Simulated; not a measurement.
# Bands by layer and vacuum level of the (001) face of SnSb (slab Sn6Sb5), part 2 of 3

Aim: the bands that angle-resolved photoemission would see on the (001) face of SnSb (slab Sn6Sb5), and the vacuum level.

DFT, PBEsol, plane-wave PAW, default files, scalar-relativistic (the session's first sound run).

So far. Step 2 (The crystal that the slab is cut from): The run ends at a pressure of -1.15 GPa.

### Step 4. Layer-resolved bands, DOS and potential (continued)

A(k,E), top over k along the path and E. Zero: Fermi level.

Ten even steps from '_' (0.07 eV⁻¹) to '@' (2.09 eV⁻¹), each cell a mean:
```
........::::::::--==------====--==------------::::::..::....
::::::::::----------========--====----::::::::--::..::::::::
..::::::....::----==============--::::----::::::..------::..
......::::::::::--======--==++--::::::::::::::::::::::......
..::::::::::::::..::--==++++--::::..::..::::::::::::::::::..
__________........::::::----::::..........::::::::....______
______......::::::::::::----::::::....::::::..........______
::::::::..::::------++%%@@@@**++====----::::......::::::::::
::::::::::::::::--++**++--==**++++==----::::::::::::::::::::
==------::::----==----..____::----============----::::::--==
::::--::::::------::__________..::::------------------::::::
::::::::::----::::..____________....::::::----------::::::::
::::::----::::..__________________................::--::::::
::::::::::....______________________....__..........::::::::
::::......__________..........____________________......::::
________________....____________..__________________________
______________........................______________________
__________..::::..______________....::::..__________________
______..::--::........................::::::..........______
::::==++==::..______________________....::::::..::::----::::
====--::..____________________________........::::::::--====
____________________________________________..............__
```
Columns: k along the path (Å⁻¹) from 0 to 2.30; rows upwards: E (eV) from -7.7 to 3.49.

A(k,E), middle over k along the path and E. Zero: Fermi level.

Values in eV⁻¹, 12 rows by 16 columns, each cell a mean:
```
0.41 0.36 0.59 0.67 0.77 1.05 0.95 1.00 1.00 0.88 0.86 0.90 0.94 0.83 0.45 0.42
0.48 0.59 0.60 0.73 0.87 1.11 1.18 1.17 0.99 0.72 0.66 0.64 0.57 0.56 0.53 0.46
0.65 0.62 0.59 0.59 0.66 0.96 1.53 1.33 0.90 0.78 0.76 0.76 0.78 0.69 0.70 0.68
0.37 0.44 0.54 0.67 1.01 1.07 1.08 1.10 0.85 0.57 0.45 0.42 0.42 0.53 0.41 0.37
0.59 0.59 0.66 0.83 0.84 1.42 1.97 1.77 1.24 0.95 0.80 0.72 0.71 0.60 0.63 0.59
0.55 0.64 0.74 0.81 1.02 0.94 0.30 0.52 1.08 1.27 1.07 0.95 0.90 0.82 0.63 0.54
0.79 0.80 0.89 0.84 0.82 0.25 0.30 0.25 0.43 0.60 0.98 1.08 1.11 0.96 0.73 0.78
0.91 0.87 0.85 0.73 0.24 0.35 0.24 0.30 0.31 0.43 0.37 0.40 0.39 0.64 1.06 0.97
0.78 0.67 0.35 0.18 0.38 0.23 0.18 0.19 0.30 0.36 0.39 0.48 0.50 0.50 0.54 0.75
0.10 0.10 0.17 0.50 0.37 0.26 0.22 0.23 0.29 0.42 0.44 0.41 0.46 0.32 0.13 0.10
0.17 0.35 0.79 0.51 0.28 0.24 0.23 0.23 0.25 0.35 0.49 0.47 0.40 0.51 0.45 0.18
1.23 1.08 0.59 0.44 0.39 0.28 0.23 0.24 0.32 0.43 0.54 0.56 0.45 0.51 0.85 1.22
```
Columns: k along the path (Å⁻¹) from 0 to 2.30; rows upwards: E (eV) from -7.7 to 3.49.

Peaks of A(k,E) at the labelled points: for each region the eleven nearest the zero at most, each over 6 % of that point's highest, and the highest may be left out; weight and spread sum the levels within three half widths or 0.3 eV, so near peaks share levels. Peaks of the spectral function, the first 40 of 96 rows:

```tsv
point	weight on	E (eV)	A (1/eV)	weight near the peak	rms spread of levels (eV)
K	total	-6.86	4.347	6	0.218
K	total	-4.08	5.53	4	0.15
K	total	-3.28	4.383	4	0.288
K	total	-2.42	3.949	3	0.247
K	total	-1.38	4.249	3	0.133
K	total	-0.76	2.576	3	0.244
K	total	-0.24	3.707	3	0.244
K	total	1.06	2.275	3	0.251
K	total	1.56	3.78	4	0.384
K	total	2.12	2.395	3	0.262
K	total	2.8	3.645	2	0
K	top	-3.74	0.67	0.751	0.319
K	top	-3.28	0.6	0.735	0.339
K	top	-2.94	0.594	0.867	0.374
K	top	-2.42	0.827	0.642	0.248
K	top	-1.38	1.201	0.834	0.123
K	top	-0.76	0.531	0.522	0.252
K	top	-0.24	0.628	0.522	0.252
K	top	1.04	0.446	0.509	0.261
K	top	1.56	0.614	0.74	0.417
K	top	2.12	0.524	0.535	0.275
K	top	2.8	0.843	0.464	0
K	middle	-4.08	2.053	1.277	0.068
K	middle	-3.26	1.052	0.921	0.224
K	middle	-2.96	1.046	1.303	0.361
K	middle	-2.42	0.898	0.866	0.262
K	middle	-1.38	0.759	0.511	0.134
K	middle	-0.74	0.559	0.797	0.225
K	middle	-0.24	1.06	0.797	0.225
K	middle	1.06	0.661	0.886	0.252
K	middle	1.56	1.071	1.073	0.362
K	middle	2.1	0.5	0.772	0.238
K	middle	2.8	0.688	0.368	0
Γ	total	-7.12	1.786	1	0
Γ	total	-6.04	1.776	1	0
Γ	total	-4.98	1.786	1	0
Γ	total	-3.86	1.815	1	0
Γ	total	-2.82	1.859	1	0
Γ	total	-0.52	11.77	12	0.214
Γ	total	1.14	8.413	8	0.331
```

The DOS has structure finer than the step of the table below, so its rows give means over 2 eV, whole bins alone (the curve runs from -30.0 to 3.92 eV). Peaks (eV: height): total -28.6: 161, -21.3: 149; Sb 5p -7.0: 1.64, -3.0: 3.54, -2.4: 4.21, -1.3: 4.42; Sn 5p -2.4: 3.39, -1.3: 3.42, 1.4: 6.79, 2.2: 4.18; Sn 5s -9.7: 0.813, -7.0: 3.91, 0.0: 0.842; Sb 5s -9.1: 5.00, -6.0: 1.000, 1.5: 0.836.

The DOS by E, zero at the Fermi level; means over each step; values in states/eV/cell:

```tsv
E (eV)	total	Sb 5p	Sn 5p	Sn 5s	Sb 5s	Sn 4d	Sb 4d
-28	25.0	3.8e-4	0.0156	0.00434	4.5e-5	0.00340	25.0
-26	0	0	0	0	0	0	0
-24	0	0	0	0	0	0	0
-22	27.9	0.0285	0.00236	1.3e-4	0.0104	27.9	0.00321
-20	2.09	0.00151	1.4e-4	6.7e-6	5.3e-4	2.09	2.3e-4
-18	0	0	0	0	0	0	0
-16	0	0	0	0	0	0	0
-14	0	0	0	0	0	0	0
-12	0.362	0.0169	0.0404	0.125	0.180	0	0
-10	4.13	0.188	0.809	0.687	2.43	0.00722	6.6e-4
-8	2.23	0.527	0.135	1.10	0.463	0.00324	0.00102
-6	3.77	0.811	0.217	2.11	0.612	0.00332	0.00217
-4	3.41	1.50	1.32	0.379	0.185	0.00349	0.00140
-2	7.13	3.61	2.85	0.417	0.169	0.0101	0.00334
0	5.32	2.28	2.23	0.534	0.168	0.00702	0.00322
2	6.44	1.27	4.03	0.240	0.480	0.00406	0.00555
```

Sums over each group's atoms; a table of it gives point samples, which can step over narrow peaks. The DOS of the group by E, zero at the Fermi level; 7 of 18 lines; values in states/eV:

```tsv
E (eV)	other layers: Sb 5p	other layers: Sn 5p	other layers: Sn 5s	other layers: Sb 5s	middle: Sb 5p	layer 2: Sb 5p	layer 1: Sn 5p
-14	0	0	0	0	0	0	0
-12	2.7e-5	7.0e-5	9.3e-4	8.6e-4	6.4e-6	7.9e-6	1.4e-5
-10	0.139	0.542	0.485	1.21	0.0446	0.0453	0.0813
-8	0.169	0.00643	0.337	0.00672	0.0814	0.0290	0.00110
-6	0.490	0.199	1.50	0.579	0.183	0.244	0.0466
-4	1.09	1.10	0.299	0.128	0.337	0.255	0.106
-2	2.24	2.00	0.291	0.122	0.658	0.846	0.505
0	1.56	1.44	0.587	0.0933	0.764	0.328	0.678
2	0.777	2.03	0.145	0.295	0.353	0.219	0.725
```

Simulated valence spectra by photon energy, shown to 13 eV, since a deeper line would dwarf them at some energies; the 100 % can be that line's tail at the edge; this run's widths, added to any smearing of the DOS itself: Gaussian 0.3 eV, Lorentzian 0.2 eV plus 0.03 an eV of depth. Table of intensity by binding energy, zero at the Fermi level; values in % of the maximum within 13 eV:

```tsv
binding energy (eV)	21.2 eV	150 eV	1486.7 eV	5950 eV	9251.7 eV
-1.0	2.79	2.39	5.48	2.95	2.36
-0.5	6.18	4.69	9.04	5.72	4.68
0.0	43.4	29.9	47.4	36.3	30.4
0.5	84.8	56.2	86.8	66.6	55.4
1.0	94.5	60.3	95.5	72.8	60.2
1.5	95.1	58.9	94.5	71.3	58.5
2.0	93.6	56.1	93.0	69.9	57.2
2.5	86.7	49.2	85.8	63.8	51.8
3.0	73.7	43.6	75.3	56.4	46.2
3.5	53.5	34.4	58.3	44.0	36.4
4.0	40.1	33.3	50.9	40.2	34.5
4.5	24.2	29.8	40.2	33.4	30.0
5.0	13.1	35.3	37.2	34.1	32.5
5.5	12.4	52.5	49.4	48.2	47.2
6.0	18.0	82.9	73.1	73.3	72.0
6.5	21.1	94.7	83.0	83.2	81.7
7.0	23.9	90.9	87.8	88.1	86.3
7.5	17.3	56.3	61.0	59.4	57.8
8.0	8.01	27.9	33.1	29.7	28.7
8.5	5.11	31.1	34.4	31.7	31.1
9.0	10.9	85.4	83.0	85.5	85.5
9.5	14.1	94.4	92.2	94.6	94.3
10.0	11.9	72.3	72.7	72.3	71.7
10.5	8.51	53.3	56.0	53.6	52.8
11.0	4.71	35.0	40.9	36.6	35.8
11.5	-	18.5	26.9	20.4	19.5
12.0	-	8.07	17.9	9.32	8.23
12.5	-	4.97	16.1	6.10	4.85
```

Maxima picked by a test of local sharpness, so broad peaks and shoulders can be missing; peaks within 0.45 eV of a curve's cut are left out. Valence peaks, by row:

```tsv
photon energy (eV)	binding energy (eV)	height (% of the maximum within 13 eV)	main shell	its share (%)
21.2	9.45	14.18	Sn 5p	73.86
21.2	6.9	24.24	Sb 5p	87.65
21.2	1.9	94	Sb 5p	64.39
21.2	1.25	100	Sb 5p	64.53
150	28.55	256.9	Sb 4d	99.27
150	21.2	403.8	Sn 4d	99.42
150	9.25	100	Sb 5s	77.97
150	6.75	98.35	Sn 5s	76.47
150	3.9	34.07	Sn 5s	32.58
150	1.85	57.36	Sb 5p	41.72
150	1.25	63.35	Sb 5p	40.21
1487	28.55	2858	Sb 4d	99.51
1487	21.25	3496	Sn 4d	99.49
1487	9.3	96.66	Sb 5s	67.47
1487	6.85	90.3	Sn 5s	59.77
1487	1.9	93.65	Sb 5p	51.19
1487	1.25	100	Sb 5p	51.24
5950	28.55	569.6	Sb 4d	99.49
5950	21.25	659.1	Sn 4d	99.35
5950	9.3	100	Sb 5s	77.05
5950	6.85	90.77	Sn 5s	68.82
5950	1.9	70.56	Sb 5p	49.42
5950	1.25	75.88	Sb 5p	49.15
9252	28.55	279.3	Sb 4d	99.44
9252	21.25	319.7	Sn 4d	99.21
9252	9.25	100	Sb 5s	79.97
9252	6.85	89.02	Sn 5s	71.95
9252	1.9	57.88	Sb 5p	46.58
9252	1.25	62.55	Sb 5p	46.1
```

The planar mean, electrostatic potential oscillates, so the rows of the table below give means over windows of 1 Å about each position, cut where the curve ends. Its maxima inside the range that stand out by 2 % of the span (Å: eV): 7.1: -0.124, 9.7: -1.11, 10.6: -0.161, 14.2: -0.219, 17.7: -0.219, 21.2: -0.161, 22.1: -1.11, 24.8: -0.124. Its minima: 6.6: -1.09, 8.4: -4.50, 10.0: -1.82, 12.4: -4.48, 15.9: -4.40, 19.5: -4.48, 21.8: -1.82, 23.5: -4.50, 25.2: -1.09.

From the Fermi level. The planar mean, electrostatic potential by z; means over each step:

z (Å), planar mean, electrostatic potential (eV) and a bar from the least value:
```
        0       4.46 ##############################
        1       4.46 ##############################
        2       4.46 ##############################
        3       4.46 ##############################
        4       4.44 ##############################
        5       4.22 #############################
        6       1.83 #####################
        7      -0.81 ############
        8      -4.04 
        9      -3.45 ##
       10      -1.31 ##########
       11      -1.64 #########
       12      -4.04 
       13      -3.30 ###
       14      -1.15 ##########
       15      -2.67 #####
       16      -4.09 
       17      -2.36 ######
       18      -1.33 ##########
       19      -3.55 ##
       20      -3.88 #
       21      -1.31 ##########
       22      -1.46 #########
       23      -3.80 #
       24      -3.70 #
       25      -0.66 ############
       26       2.43 #######################
       27       4.28 #############################
       28       4.44 ##############################
       29       4.46 ##############################
       30       4.46 ##############################
       31       4.46 ##############################
```

Sums over each group's atoms; left-over states aren't shared out by site. Site centres, by row:

```tsv
group	element	shell	occupied states	centre of occupied part (eV)	centre up to the window's top (eV)
layer 1	Sn	5s	1.792	-6.015	-5.519
layer 1	Sn	5p	2.172	-2.57	0.06288
layer 1	Sn	4d	9.996	-21.09	-21.09
layer 2	Sb	5s	1.639	-8.42	-6.784
layer 2	Sb	5p	3.365	-2.985	-1.57
layer 2	Sb	4d	9.996	-28.49	-28.47
layer 3	Sn	5s	1.703	-6.326	-5.405
layer 3	Sn	5p	2.238	-3.687	-1.134
layer 3	Sn	4d	9.996	-21.31	-21.3
middle	Sb	5s	1.68	-8.312	-7.004
middle	Sb	5p	3.309	-2.986	-1.709
middle	Sb	4d	9.996	-28.6	-28.59
other layers	Sb	5s	4.958	-8.392	-6.942
other layers	Sb	5p	10.03	-3.041	-1.658
other layers	Sb	4d	29.99	-28.55	-28.54
other layers	Sn	5s	6.797	-6.328	-5.439
other layers	Sn	5p	9.012	-3.465	-0.8054
other layers	Sn	4d	39.98	-21.26	-21.25
```

Window up to 3.9 eV. Shell moments, by row:

```tsv
element	shell	occupied states an atom	centre of occupied part (eV)	rms width of occupied part (eV)	centre up to the window's top (eV)	rms width up to the window's top (eV)
Sn	5s	1.715	-6.273	2.726	-5.446	3.586
Sn	5p	2.237	-3.357	3.219	-0.6952	3.628
Sn	4d	9.996	-21.24	0.585	-21.23	0.7015
Sb	5s	1.656	-8.381	2.596	-6.922	4.348
Sb	5p	3.34	-3.019	2.604	-1.65	3.29
Sb	4d	9.996	-28.55	0.5234	-28.54	0.7647
```

Table of broadened DOS, unweighted empty DOS by E, zero at the Fermi level; read off at these points:

E (eV), broadened DOS, unweighted empty DOS (states/eV/cell) and a bar:
```
    -0.93       0.00 
    -0.82       0.00 
    -0.62       0.01 
    -0.53       0.04 
    -0.33       0.38 ##
    -0.23       0.84 ####
    -0.03       2.39 ##########
     0.07       3.17 #############
     0.28       3.75 ################
     0.38       3.53 ###############
     0.47       3.20 ##############
     0.68       2.97 #############
     0.78       3.30 ##############
     0.97       4.67 ####################
     1.07       5.47 #######################
     1.27       6.76 #############################
     1.38       7.07 ##############################
     1.57       6.75 #############################
     1.68       6.27 ###########################
     1.88       5.68 ########################
     1.98       5.80 #########################
     2.08       6.10 ##########################
     2.27       6.60 ############################
     2.38       6.61 ############################
     2.58       6.37 ###########################
     2.67       6.34 ###########################
     2.88       6.59 ############################
     2.98       6.75 #############################
     3.17       6.88 #############################
     3.27       6.90 #############################
```

Recipe: projected DOS times atomic cross section and asymmetry factor (linear light, 30° from the polarisation), occupied states only, Fermi edge at 77 K, a Lorentzian width of 0.2 eV growing by 0.03 eV per eV of binding energy, and a resolution of 0.3 eV. Each atom is damped by exp[−depth/(λ cos θ)], θ = 30° from the normal, λ from the universal curve. Curves are cut 10 eV under the photon energy, above any shell that the free atom's threshold puts out of reach, or at the lower edge of the window: 11.2 eV at 21.2 eV, 30 eV at 150 eV, 30 eV at 1486.7 eV, 30 eV at 5950 eV and 30 eV at 9251.7 eV. Matrix elements of the solid and inelastic losses aren't modelled, nor non-dipole terms, which matter above 3 keV.

Share of each shell in the spectrum's area (%), by photon energy:

```tsv
shell	21.2 eV	150 eV	1486.7 eV	5950 eV	9251.7 eV
Sn 5s	0.1	15.5	1.8	8.5	14.4
Sn 5p	35.8	4.5	1.3	3.7	4.7
Sn 4d	0.0	36.5	50.0	38.3	30.6
Sb 5s	0.2	12.5	1.7	8.1	13.8
Sb 5p	64.0	6.6	2.1	6.4	8.2
Sb 4d	0.0	24.4	43.1	35.0	28.3
```

Cross sections used, in Mb an electron:

```tsv
shell	21.2 eV	150 eV	1486.7 eV	5950 eV	9251.7 eV
Sn 5s	0.0091	0.020	6.1e-4	4.4e-5	1.8e-5
Sn 5p	0.64	0.0077	3.7e-4	1.7e-5	5.4e-6
Sn 4d	-	0.036	0.0037	5.0e-5	1.0e-5
Sb 5s	0.016	0.023	7.3e-4	5.3e-5	2.1e-5
Sb 5p	0.97	0.010	5.0e-4	2.4e-5	7.5e-6
Sb 4d	-	0.035	0.0043	6.1e-5	1.2e-5
```

Regions along c: top from 22.2 to 28.8 Å, middle from 13.4 to 18.5 Å.

States with weight above 0.08 nearest the zero at K of the zone, within the window kept, -8.0 to 3.6 eV (levels that the program groups as degenerate share a row):

```tsv
E (eV)	weight, total	weight, top	weight, middle
-2.93	1.00	0.22	0.44
-2.41	2.00	0.42	0.43
-1.65	1.00	0.21	0.17
-1.36	2.00	0.62	0.34
-0.76	1.00	0.20	0.20
-0.24	2.00	0.32	0.59
1.03	1.00	0.20	0.30
1.57	2.00	0.30	0.58
2.12	1.00	0.23	0.19
2.81	2.00	0.46	0.37
```

States with weight above 0.08 nearest the zero at Γ of the zone, within the window kept, -8.0 to 3.6 eV (levels that the program groups as degenerate share a row):

```tsv
E (eV)	weight, total	weight, top	weight, middle
-0.66	2.00	0.04	0.95
-0.59	2.00	0.13	0.28
-0.55	1.00	0.17	0.28
-0.42	2.00	0.50	0.60
-0.30	2.00	0.75	0.11
-0.17	2.00	0.36	0.60
0.05	1.00	0.24	0.19
0.58	1.00	0.16	0.21
0.98	1.00	0.20	0.31
1.12	1.00	0.33	0.10
```

States with weight above 0.08 nearest the zero at M of the zone, within the window kept, -8.0 to 3.6 eV (levels that the program groups as degenerate share a row):

```tsv
E (eV)	weight, total	weight, top	weight, middle
-1.43	1.00	0.29	0.13
-1.42	1.00	0.20	0.20
-1.12	1.00	0.16	0.33
-0.75	1.00	0.13	0.30
-0.52	1.00	0.21	0.23
0.31	1.00	0.28	0.17
0.83	1.00	0.21	0.24
0.99	1.00	0.26	0.18
1.09	1.00	0.10	0.40
1.52	1.00	0.28	0.16
```

The largest force component on a free atom is 0.003 eV/Å, so the atoms are at rest for these settings too. At the Fermi level the DOS is 6.54 states/eV a cell, and on the broadened curves Sb 5p holds 43 % of the total there.

Measured cost of this study's runs, whether or not they are used above (cutoff 420 eV), all on 4 threads of Arm Neoverse V2, shared host:

| run | level | formula | atoms | k-mesh | wall time |
| --- | --- | --- | --- | --- | --- |
| SCF | PBEsol | SnSb | 2 | 6×6×6 | 0.59 s |
| relaxation of atoms | PBEsol | Sn6Sb5 | 11 | 12×12×1 | 43 s |
| SCF, states at listed k-points and DOS | PBEsol | Sn6Sb5 | 11 | 12×12×1 | 42 s |
| SCF and bands | PBEsol, spin-orbit | Sn6Sb5 | 11 | 12×12×1 | 24 min |
| SCF and DOS (altered settings) | PBEsol | Sn6Sb5 | 11 | 12×12×1 | 38 s |

(Part 2 of 3 ends here.)

[Logs are printed without paths, hosts, clocks, repeated set-up lines and the standing remarks that a program may print on its own settings, such as how far it seeks lower states.]

[Hosts, paths, dates, database ids (printed as entryN), source tags and the programs' standing remarks are cut or masked in the printed files.]

[Maps of the electrostatic potential energy from the program leave out the sawtooth potential of an applied field or a dipole correction, so their vacuum need not be flat; work functions include it.]
